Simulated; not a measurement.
# NaCl (Pm-3m): from the cell to its phonons, part 2 of 2

The cell of NaCl (Pm-3m) is at rest. What are its phonons? After the zone centre comes a 4×4×4 q mesh on a 8×8×8 k mesh.

DFT PBEsol, scalar-relativistic, plane waves, PAW; PAW set soft_1.

So far. Step 2 (Linear response at the zone centre): Before it was imposed, the acoustic sum rule was missed by 2.7e-4 eV/Å² and the charge sum rule by 7.1e-4 e. Small misses are needed for a sound result but don't prove that mesh and cutoff are converged. The lowest optical mode is real, 97.8 cm⁻¹.

### 3. Response at finite wavevector

Stability and thermal properties need the whole zone. Linear response on a 4×4×4 q mesh gives force constants as far as a supercell of that size would, and the tensors from the zone-centre run are typed in so that the long-range dipole term is interpolated apart.

File input.yaml:

```yaml
crystal:
  lattice:
    - [3.4472981023, 0.0, 0.0]
    - [0.0, 3.4472981023, 0.0]
    - [0.0, 0.0, 3.4472981023]
  atoms:
    - { symbol: Na, position: [0.0, 0.0, 0.0] }
    - { symbol: Cl, position: [0.5, 0.5, 0.5] }
kpoints:
  mp_grid: { grid: [8, 8, 8] }
hamiltonian:
  xc: pbesol
  pseudopotentials: { kind: paw, paw: { folder: soft_1 }, xc_functional: pbe }
scf:
  occupations: { method: fixed }
output:
  eigenvalues: true
phonons:
  method: dfpt
  qmesh: [4, 4, 4]
  temperatures: { t_max: 1000, t_step: 50 }
  qpath:
    path:
      - [[0.0, 0.0, 0.0], [0.0, 0.5, 0.0], [0.5, 0.5, 0.0], [0.0, 0.0, 0.0], [0.5, 0.5, 0.5], [0.0, 0.5, 0.0]]
      - [[0.5, 0.5, 0.5], [0.5, 0.5, 0.0]]
    npoints: 10
  non_analytic_term:
    high_frequency_dielectric_tensor: [[2.7875, 0.0, 0.0], [0.0, 2.7875, 0.0], [0.0, 0.0, 2.7875]]
    born_effective_charges:
      - { species: Na, tensor: [[1.1779, 0.0, 0.0], [0.0, 1.1779, 0.0], [0.0, 0.0, 1.1779]] }
      - { species: Cl, tensor: [[-1.1779, 0.0, 0.0], [0.0, -1.1779, 0.0], [0.0, 0.0, -1.1779]] }
    source: "zone-centre run at this cell"
```

Started as:

```
> dft run input.yaml --threads 4 --pin off --max-ram 10240MiB --backend cpu --events-out ev --progress --plain --runs-dir out
```

Numbers of over 12 decimals in the logs are rounded to 6 here.

The program printed:

```text
[...]
Crystal: 2 atoms, lattice volume = 40.967 Å³
Basis set: ecut = 420 eV, 799 PW (Γ), exchange–correlation on 48×48×48 points (8 copies of the dense FFT grid, shifted against one another)
Bands: 12, of which v1, the nominal top of the filled ones, is band 8 counted from 1 (7 counted from 0)
Symmetry: 48 space group operations
k-points: 35 of 512
[...]
SCF iter   1: F=—  HF=-2540.995507 eV  |F-HF|=—  |Δ(HF+E_count)|=         —  Δρ=7.63e-2  dr2=2.03e0  ethr=3.10e-3  ⟨swp⟩=4.3  Hψ=2424  notcnv=0  defer=54
[...]
SCF iter   8: F=-2540.018189 eV  HF=-2540.018189 eV  |F-HF|=4.55e-13  |Δ(HF+E_count)|=   2.19e-9  Δρ=1.96e-7  dr2=7.58e-12  ethr=1.00e-12  ⟨swp⟩=7.5  Hψ=3158  notcnv=0
SCF 1 converged in 8 iterations: F = -2540.018189 eV  dr2 = 7.58e-12
[...]
NSCF: frozen V_eff on 35 k-points
[...]
DFPT response loops at q = (0, 0, 0) (fractional): preconditioner auto → none (the input reference at scf.mixing.eps_inf says where Resta's filter doesn't serve); β = 0.50; Broyden in place of MSR1
[...]
SCF converged after 8 iterations
Free energy (F): -2540.018189 eV
[...]
Internal energy: -2540.018189 eV  (E = F + TS)
E sigma→0 (E₀):  -2540.018189 eV
Fermi energy:    2.651645 eV
[...]
--- Band table (eV; the first three rows and the last of 35) ---
  k-point 0: bands = [... 4 lower, -10.8880, 2.1111, 2.1111, 2.1111, 6.6478, 10.9384, 10.9384, 18.2944]
  k-point 1: bands = [... 4 lower, -10.8318, 1.5692, 2.1467, 2.1467, 7.1162, 11.1125, 11.3269, 16.9528]
  k-point 2: bands = [... 4 lower, -10.6906, 0.5529, 2.2352, 2.2352, 8.0303, 11.6185, 11.9843, 15.6086]
  k-point 34: bands = [... 4 lower, -9.8604, 0.6223, 0.6223, 0.6223, 9.5761, 9.5761, 9.5761, 14.7057]
--- Phonons (Γ-DFPT): 2 representative perturbations + reference (Σ response iterations 6) ---
  ASR residual: 2.662e-4 → 0.000e0 eV/Å²; symmetrization residual: 2.712e-6 eV/Å²
  ASR residual per site (eV/Å²): 1.08e-4 2.66e-4
  Γ frequencies (cm⁻¹): 0.00 0.00 0.00 97.78 97.78 97.78
--- Phonons (arbitrary-q DFPT): 10 irreducible q on the 4×4×4 mesh ---
  q = [0.0000, 0.0000, 0.0000] (star 1, of the zone-centre solve; hermiticity 1.11e-5, symmetrization 5.50e-12): -0.00 0.00 0.00 97.78 97.78 97.78
  q = [0.0000, 0.0000, 0.2500] (star 6, 4 solved perturbations in 640 linear systems a pass and spin channel, the states on 200 of 512 k-point pairs; hermiticity 1.61e-6, symmetrization 5.44e-13): -16.16 -16.16 84.64 84.64 129.04 230.12
[...]
q = [0.0000, 0.2500, -0.5000] (star 12, 6 solved perturbations on 200 of 512 k-point pairs; hermiticity 4.39e-7, symmetrization 1.52e-8): -55.01 64.52 110.68 127.64 177.44 184.44
[...]
sum rule: each row above includes the acoustic sum rule's correction from the zone centre's row sums; it moved no ω² by more than (1.43 cm⁻¹)²
  mesh force constants: q→R imaginary residual 1.07e-19; ASR residual 2.662e-4 → 0.000e0 eV/Å²; symmetrization residual 2.220e-15 eV/Å²
  interpolated dispersion: 63 rows × 6 modes
  density of states and harmonic sums: on the 20×20×20 q-mesh, interpolated from the force constants of a 4×4×4 supercell (with the dipole–dipole term of supplied tensors)
  largest difference from the sums on the solved wave vectors: F 1.10e-1 eV, S 1.43e-4 and C_V 3.46e-5 eV/K
  zero-point energy: 0.043404 eV/cell   skipped modes (ω ≤ 0): 126, of them read as no rigid motion or as one in doubt: 123 (3.626e-1 modes/cell left out, lowest -73.49 cm⁻¹)   left out of the sums: 6.05e-2 of the cell's modes: C_V's classical limit lies that fraction below 3 k_B per atom; for a crystal, a wire or a layer, F and S can be off by more, and a phonons.interpolated_qmesh denser along its periods is the remedy for the sampling
```

Run time: 43 s. Hardware: 4 threads of Arm Neoverse V2, shared host; peak memory 0.75 GiB.

This step gave:

```yaml
sum_rule_residual_before_enforcement: 2.66e-4 eV/Å²
lowest_frequency_on_the_path: -73.49 cm⁻¹
highest_frequency_on_the_path_or_at_a_solved_wavevector: 230.3 cm⁻¹
lowest_mode_on_the_q_mesh_acoustic_modes_at_gamma_apart: -73.49 cm⁻¹
```

Frequencies (cm⁻¹) solved at each irreducible wavevector; negative means imaginary. Frequencies by wavevector, by row:

```tsv
q in reciprocal lattice units	star	mode 1	mode 2	mode 3	mode 4	mode 5	mode 6
0 0 0	1	0	0	0	97.8	97.8	97.8
0 0 0.25	6	-16.2	-16.2	84.6	84.6	129	230.1
0 0 -0.5	3	-28.9	-28.9	70	70	193.6	219.7
0 0.25 0.25	12	-37.6	74.3	110.1	121.9	138.2	196.1
0 0.25 -0.5	12	-55	64.5	110.7	127.6	177.4	184.4
0 -0.5 -0.5	3	-73.5	58.6	139.7	139.7	173.5	173.5
0.25 0.25 0.25	8	109.7	109.7	113.2	128.1	128.1	173.5
0.25 0.25 -0.5	12	109	110.1	115.3	121.2	158.9	176
0.25 -0.5 -0.5	6	108.1	108.7	140.4	140.4	166	166
-0.5 -0.5 -0.5	1	141.3	141.3	141.3	157.3	157.3	157.3
```

Interpolated from a 4×4×4 q mesh, with the LO-TO term (at Γ the limit along the path; where Γ stands inside the path, tables give the limit on arrival). Phonon branches along the path, in cm⁻¹:

```tsv
point	branch 1	branch 2	branch 3	branch 4	branch 5	branch 6
Γ	0	0	0	98	98	229
halfway	-16	-16	85	85	129	230
X	-29	-29	70	70	194	220
halfway	-55	64	111	128	177	184
M	-74	59	140	140	174	174
halfway	-38	74	110	122	138	196
Γ	0	0	0	98	98	229
halfway	110	110	113	128	128	174
R	141	141	141	157	157	157
halfway	109	110	115	121	159	176
X	-29	-29	70	70	194	220
jump to R	141	141	141	157	157	157
halfway	108	109	140	140	166	166
M	-74	59	140	140	174	174
```

The phonon branches as a text plot (rows in cm⁻¹):

```
    224 |********               ****                     *
    211 |        *            **    *                   *
    199 |       ***          *       **                ***
    186 |      *  ***      **          *             ***
    173 |            ******             *          ***        ***
    161 |     *     **    *              ********** *     ****
    148 |    *      ***  ****              **    ***
    135 |             **** ***           ***********      *******
    123 |   *       **    *****        ****       ***      **
    110 |          *         ****   *** *           *        *
     97 |***       *          * ****   *             *
     85 |  ***    *           **     **               **      *
     72 |     ******       *** *     **               ****     *
     59 | *         *******     *   *                           *
     47 |                       *   *                  *      *
     34 |*                       * *
     21 |                        * *
      9 |        *                                      *
     -4 |***                    ***                     *
    -17 |   **                 *
    -29 |     ****            *                          *
    -42 |         *          *                                 *
    -55 |          *      ***
    -67 |           ******                                      *
         Γ      X      M          Γ            R        X|R     M
```

Tetrahedra on a 20×20×20 mesh, mean over bins of 5 cm-1. Interpolated from a 4×4×4 q mesh. Table of phonon density of states by wavenumber; read off at these points:

wavenumber (cm⁻¹), phonon density of states (1/cm⁻¹/cell) and a bar:
```
      -72     0.0004 
      -58     0.0038 ##
      -42     0.0051 ###
      -28     0.0061 ###
      -12     0.0057 ###
        2     0.0055 ###
       12     0.0057 ###
       28     0.0069 ###
       42     0.0072 ####
       58     0.0104 #####
       72     0.0367 ###################
       78     0.0440 ######################
       88     0.0363 ##################
      102     0.0391 ####################
      118     0.0399 ####################
      132     0.0442 ######################
      142     0.0594 ##############################
      148     0.0231 ############
      158     0.0345 #################
      162     0.0435 ######################
      172     0.0400 ####################
      188     0.0210 ###########
      202     0.0109 ######
      218     0.0099 #####
      232     0.0000
```

The partial phonon density of states has structure finer than the step of the table below, so its rows give means over 10 cm⁻¹, whole bins alone (the curve runs from -82.9 to 247 cm⁻¹). Peaks (cm⁻¹: height): Cl -29.0: 0.0069, 27.1: 0.0102, 62.4: 0.0167, 87.3: 0.0175, 124.7: 0.0196, 141.3: 0.0228, 162.0: 0.0331; Na 87.3: 0.0322, 106.0: 0.0443, 118.4: 0.0394, 128.8: 0.0343, 139.2: 0.0433.

Phonopy on the run's constants, 17x17x17 mesh, Gaussian sigma 2.4 cm-1. Interpolated from a 4×4×4 q mesh. Table of partial phonon density of states by wavenumber; means over each step; values in 1/cm⁻¹/cell:

```tsv
wavenumber (cm⁻¹)	Cl	Na
-70	0.00161	6.5e-7
-60	0.00439	1.6e-5
-50	0.00517	7.2e-5
-40	0.00558	1.9e-4
-30	0.00637	4.6e-4
-20	0.00533	8.1e-4
-10	0.00342	7.1e-4
0	0.00104	2.7e-4
10	0.00252	2.4e-4
20	0.00715	0.00101
30	0.00804	0.00274
40	0.00326	3.2e-4
50	0.00557	8.2e-4
60	0.0133	0.0109
70	0.00529	0.0221
80	0.00994	0.0277
90	0.0146	0.0302
100	0.0119	0.0221
110	0.0136	0.0255
120	0.0158	0.0282
130	0.0141	0.0270
140	0.0188	0.0369
150	0.0164	0.0111
160	0.0292	0.00906
170	0.0312	0.00687
180	0.0231	0.00669
190	0.0114	0.00641
200	0.00447	0.00667
210	0.00329	0.00679
220	0.00287	0.00610
230	0.00113	0.00207
240	6.4e-6	9.1e-6
```

Second derivatives of the energy by pair, one row for each kind of neighbour of each atom listed. Each entry sums the pair over the periodic images of the supercell that the q mesh stands for, and in a polar crystal it holds the long-range dipole part too. Force constants by pair, by row:

```tsv
atom	neighbour	distance (Å)	third of the trace (eV/Å²)	along the pair's line (eV/Å²)
Na1	itself	0	1.335	–
Na1	Cl	2.985	-0.1326	-0.0481
Na1	Na	3.447	-0.0178	-0.4333
Na1	Na	4.875	-0.0027	-0.1243
Na1	Cl	5.717	0.0089	0.0871
Na1	Na	5.971	-0.0392	-0.1174
Na1	Na	6.895	0.0166	-0.0666
Cl2	itself	0	2.184	–
Cl2	Na	2.985	-0.1326	-0.0481
Cl2	Cl	3.447	-0.1939	-1.027
Cl2	Cl	4.875	-1.00e-4	-0.0928
Cl2	Na	5.717	0.0089	0.0871
Cl2	Cl	5.971	-0.0041	-0.0444
Cl2	Cl	6.895	-0.0703	-0.2247
```

Symmetry leaves 10 wavevectors to solve. The lowest mode among them, the acoustic zeros apart, lies at q = (0, -0.5, -0.5) and is imaginary, 73.5i cm⁻¹, so the energy falls along it.

### 4. Finite displacements in a supercell

Finite displacements in a 2×2×2 supercell give force constants from forces alone. They are exact at the wavevectors that the supercell holds, where they check the linear-response result.

Edit input.yaml of step 3 so:

```diff
@@ -18,4 +18,4 @@
 phonons:
-  method: dfpt
-  qmesh: [4, 4, 4]
+  method: fd
+  supercell: [2, 2, 2]
   temperatures: { t_max: 1000, t_step: 50 }
```

The program printed:

```text
[...]
Crystal: 16 atoms, lattice volume = 327.738 Å³
Basis set: ecut = 420 eV, 6403 PW (Γ), exchange–correlation on 96×96×96 points (8 copies of the dense FFT grid, shifted against one another)
Bands: 80, of which v1, the nominal top of the filled ones, is band 64 counted from 1 (63 counted from 0)
Symmetry: 384 space group operations
k-points: 10 of 64
[...]
SCF iter   1: F=—  HF=-20320.145511 eV  |F-HF|=—  |Δ(HF+E_count)|=         —  Δρ=1.83e-7  dr2=5.23e-11  ethr=1.00e-12  ⟨swp⟩=3.0  Hψ=2009  notcnv=0
[...]
SCF iter   2: F=-20320.145511 eV  HF=-20320.145511 eV  |F-HF|=7.28e-12  |Δ(HF+E_count)|=  3.64e-12  Δρ=8.17e-8  dr2=6.90e-12  ethr=1.00e-12  ⟨swp⟩=4.0  Hψ=1988  notcnv=0
SCF 1 converged in 2 iterations: F = -20320.145511 eV  dr2 = 6.90e-12
[...]
Symmetry: 6 space group operations
k-points: 13 of 64 (time reversal used)
iter 1 solved again at ethr=4.59e-9 eV; its pass at ethr=3.10e-3 eV (dr2=5.88e-6 eV) is discarded
SCF iter   1: F=—  HF=-20320.145583 eV  |F-HF|=—  |Δ(HF+E_count)|=         —  Δρ=1.06e-4  dr2=2.51e-5  ethr=4.59e-9  ⟨swp⟩=3.0  Hψ=3870  notcnv=0  defer=73
eigensolver tolerance schedule calibrated: the retry pair's looser diagonalisation under-reported the residual by θ = 0.77 (0.13/decade); ethr = c·dr2/N_el runs at the constant in force after the calibration composes with the one it found (an armed cap, an earlier calibration), c = 5.8e-2
SCF iter   2: F=—  HF=-20320.145510 eV  |F-HF|=—  |Δ(HF+E_count)|=   7.33e-5  Δρ=5.48e-5  dr2=6.86e-6  ethr=4.59e-9  ⟨swp⟩=2.0  Hψ=1657  notcnv=0  defer=73
[...]
SCF iter   7: F=-20320.145507 eV  HF=-20320.145507 eV  |F-HF|=3.64e-12  |Δ(HF+E_count)|=  3.64e-12  Δρ=2.32e-8  dr2=1.77e-12  ethr=1.00e-12  ⟨swp⟩=6.0  Hψ=4293  notcnv=0
SCF 2 converged in 7 iterations: F = -20320.145507 eV  dr2 = 1.77e-12
[...]
SCF iter   7: F=-20320.145505 eV  HF=-20320.145505 eV  |F-HF|=1.09e-11  |Δ(HF+E_count)|=  1.09e-11  Δρ=2.83e-8  dr2=2.69e-12  ethr=1.00e-12  ⟨swp⟩=6.0  Hψ=4165  notcnv=0
SCF 3 converged in 7 iterations: F = -20320.145505 eV  dr2 = 2.69e-12
SCF converged after 2 iterations
Free energy (F): -20320.145511 eV
[...]
Internal energy: -20320.145511 eV  (E = F + TS)
E sigma→0 (E₀):  -20320.145511 eV
Fermi energy:    2.651647 eV
[...]
--- Band table (eV; the first three rows and the last of 10) ---
  k-point 0: bands = [... 60 lower, 2.3669, 2.6516, 2.6516, 2.6516, 6.6478, 8.0433, 8.0433, 8.0433, ... 12 higher]
  k-point 1: bands = [... 60 lower, 2.4065, 2.4065, 2.6077, 2.6077, 7.1162, 8.2121, 8.4566, 8.4566, ... 12 higher]
  k-point 2: bands = [... 60 lower, 2.5049, 2.5049, 2.5049, 2.5049, 8.0303, 8.0303, 8.6758, 8.6758, ... 12 higher]
  k-point 9: bands = [... 60 lower, 1.1832, 1.1832, 1.1832, 1.1832, 9.7247, 9.7247, 9.7247, 9.7247, ... 12 higher]
--- Phonons: 2 displaced members + reference (amplitude 0.0025 Å, Σ member SCF iterations 14) ---
  symmetry images taken by strict's conditions (phonons.symmetry_images: auto; settled by no image being taken that strict refuses)
  ASR residual: 3.319e-4 → 0.000e0 eV/Å²; symmetrization residual: 1.833e-5 eV/Å²
  largest component of a force at the reference: 7.8e-29 eV/Å
  ASR residual per site (eV/Å²): 3.32e-4 2.76e-4
  Γ frequencies (cm⁻¹): 0.00 0.00 0.00 97.77 97.77 97.77
[...]
```

Run time: 13 s. Hardware: 4 threads; peak memory 1 GiB; 49 s of CPU time.

Numbers from this step:

```
atoms in the supercell                                  : 16
sum-rule residual before enforcement                    : 3.32e-4 eV/Å²
lowest frequency on the path                            : -73.51 cm⁻¹
highest frequency on the path or at a solved wavevector : 231.1 cm⁻¹
highest optical mode at the zone centre (no LO-TO term) : 97.77 cm⁻¹
lowest optical zone-centre mode                         : 97.77 cm⁻¹
```

Interpolated from a 2×2×2 supercell, rough between the solved points, with the LO-TO term (at Γ the limit along the path; where Γ stands inside the path, tables give the limit on arrival). The phonon branches at the labelled points (cm⁻¹):

```tsv
point	branch 1	branch 2	branch 3	branch 4	branch 5	branch 6
Γ	0	0	0	98	98	229
halfway	-21	-21	85	85	125	231
X	-29	-29	70	70	194	220
halfway	-56	64	113	122	183	183
M	-74	59	140	140	174	174
halfway	-41	75	111	122	136	199
Γ	0	0	0	98	98	229
halfway	104	104	120	124	124	174
R	141	141	141	157	157	157
halfway	103	106	116	118	162	174
X	-29	-29	70	70	194	220
jump to R	141	141	141	157	157	157
halfway	99	109	140	140	166	166
M	-74	59	140	140	174	174
```

The phonon branches as a text plot (rows in cm⁻¹):

```
    225 |********               *****                    *
    212 |        *            **     **                **
    199 |       * **         *                           *
    187 |      * ***       **          *              ***
    174 |           *******             *          ***        ***
    161 |     *      **  **              **  ****** *     ****
    149 |    *       ** *****              **    ***      *
    136 |           **********           ***********      *******
    123 |   *       *      ****        *****      ***      **
    111 |                    * **   ***            ***       *
     98 |***       *          * ****   **           ***      *
     85 |   **    *           **     ***             ***      *
     72 |  *  ******       *** *     **               ****     *
     60 |           *******     *   *                 *         *
     47 | *                     *   *                  *
     34 |                        * *                   *      *
     22 |*                       * *
      9 |
     -4 |**      *               **                     *
    -16 |  **                  **                       *
    -29 |    *****            *                          *
    -42 |         *          *
    -54 |          *      ***                                  *
    -67 |           ******                                      *
         Γ      X      M          Γ            R        X|R     M
```

Tetrahedra on a 18×18×18 mesh, mean over bins of 5 cm-1. Interpolated from a 2×2×2 supercell, rough between the solved points. Phonon density of states against wavenumber; read off at these points:

```tsv
wavenumber (cm⁻¹)	phonon density of states (1/cm⁻¹/cell)
-72	5.3e-4
-62	0.00392
-52	0.00521
-42	0.00618
-32	0.00714
-18	0.00731
-8	0.006
2	0.0055
12	0.0061
22	0.00643
32	0.00656
42	0.00833
52	0.0107
62	0.0188
72	0.0356
78	0.0417
88	0.0377
98	0.0378
108	0.0367
118	0.0372
128	0.0439
138	0.0507
142	0.0521
148	0.0439
158	0.0358
162	0.0386
168	0.0344
172	0.0385
178	0.0272
192	0.0127
202	0.0114
212	0.0114
222	0.00965
232	1.2e-4
```

At Γ the two methods differ by at most 0.0 cm⁻¹.

### 5. Outcome

| Quantity | Value |
| --- | --- |
| space group (within 0.01 Å) | Pm-3m |
| volume per atom | 20.5 Å³ |
| gap on the k-mesh | 4.00 eV |
| highest optical mode at the zone centre (no LO-TO term) | 97.8 cm⁻¹ |
| top of the zone-centre spectrum with the field | 229 cm⁻¹ |
| lowest optical zone-centre mode | 97.8 cm⁻¹ |
| mean high-frequency dielectric constant | 2.79 |
| mean static dielectric constant | 15.3 |
| largest Born charge (third of the trace) | 1.18 e |
| lowest mode on the q mesh (acoustic modes at Γ apart) | -73.5 cm⁻¹ |
| highest frequency on the path or at a solved wavevector | 230 cm⁻¹ |
| imaginary modes on the 4×4×4 q mesh | yes |

In words: Modes are clearly imaginary (beyond 10i cm⁻¹) at 5 of the 10 irreducible wavevectors, most at q = (0, -0.5, -0.5) (73.5i cm⁻¹), so this structure is not a minimum of the energy. Without the field, the optical modes at Γ form one degenerate level at 98 cm⁻¹. With the macroscopic field of the longitudinal modes the top of the zone-centre spectrum lies at 229 cm⁻¹, against 98 cm⁻¹ without it. Lattice motion raises the mean dielectric constant from 2.788 to 15.29. The strongest infrared line is at 98 cm⁻¹. Finite displacements and linear response differ by 0.0 cm⁻¹ in the highest zone-centre mode. The PAW files were made for PBE and serve the other functionals too. These are harmonic frequencies at zero temperature: anharmonic shifts, linewidths and thermal expansion are left out.

[Logs are printed without paths, hosts, clocks, repeated set-up lines and the standing remarks that a program may print on its own settings, such as how far it seeks lower states.]

[Hosts, paths, dates, database ids (printed as entryN), source tags and the programs' standing remarks are cut or masked in the printed files.]
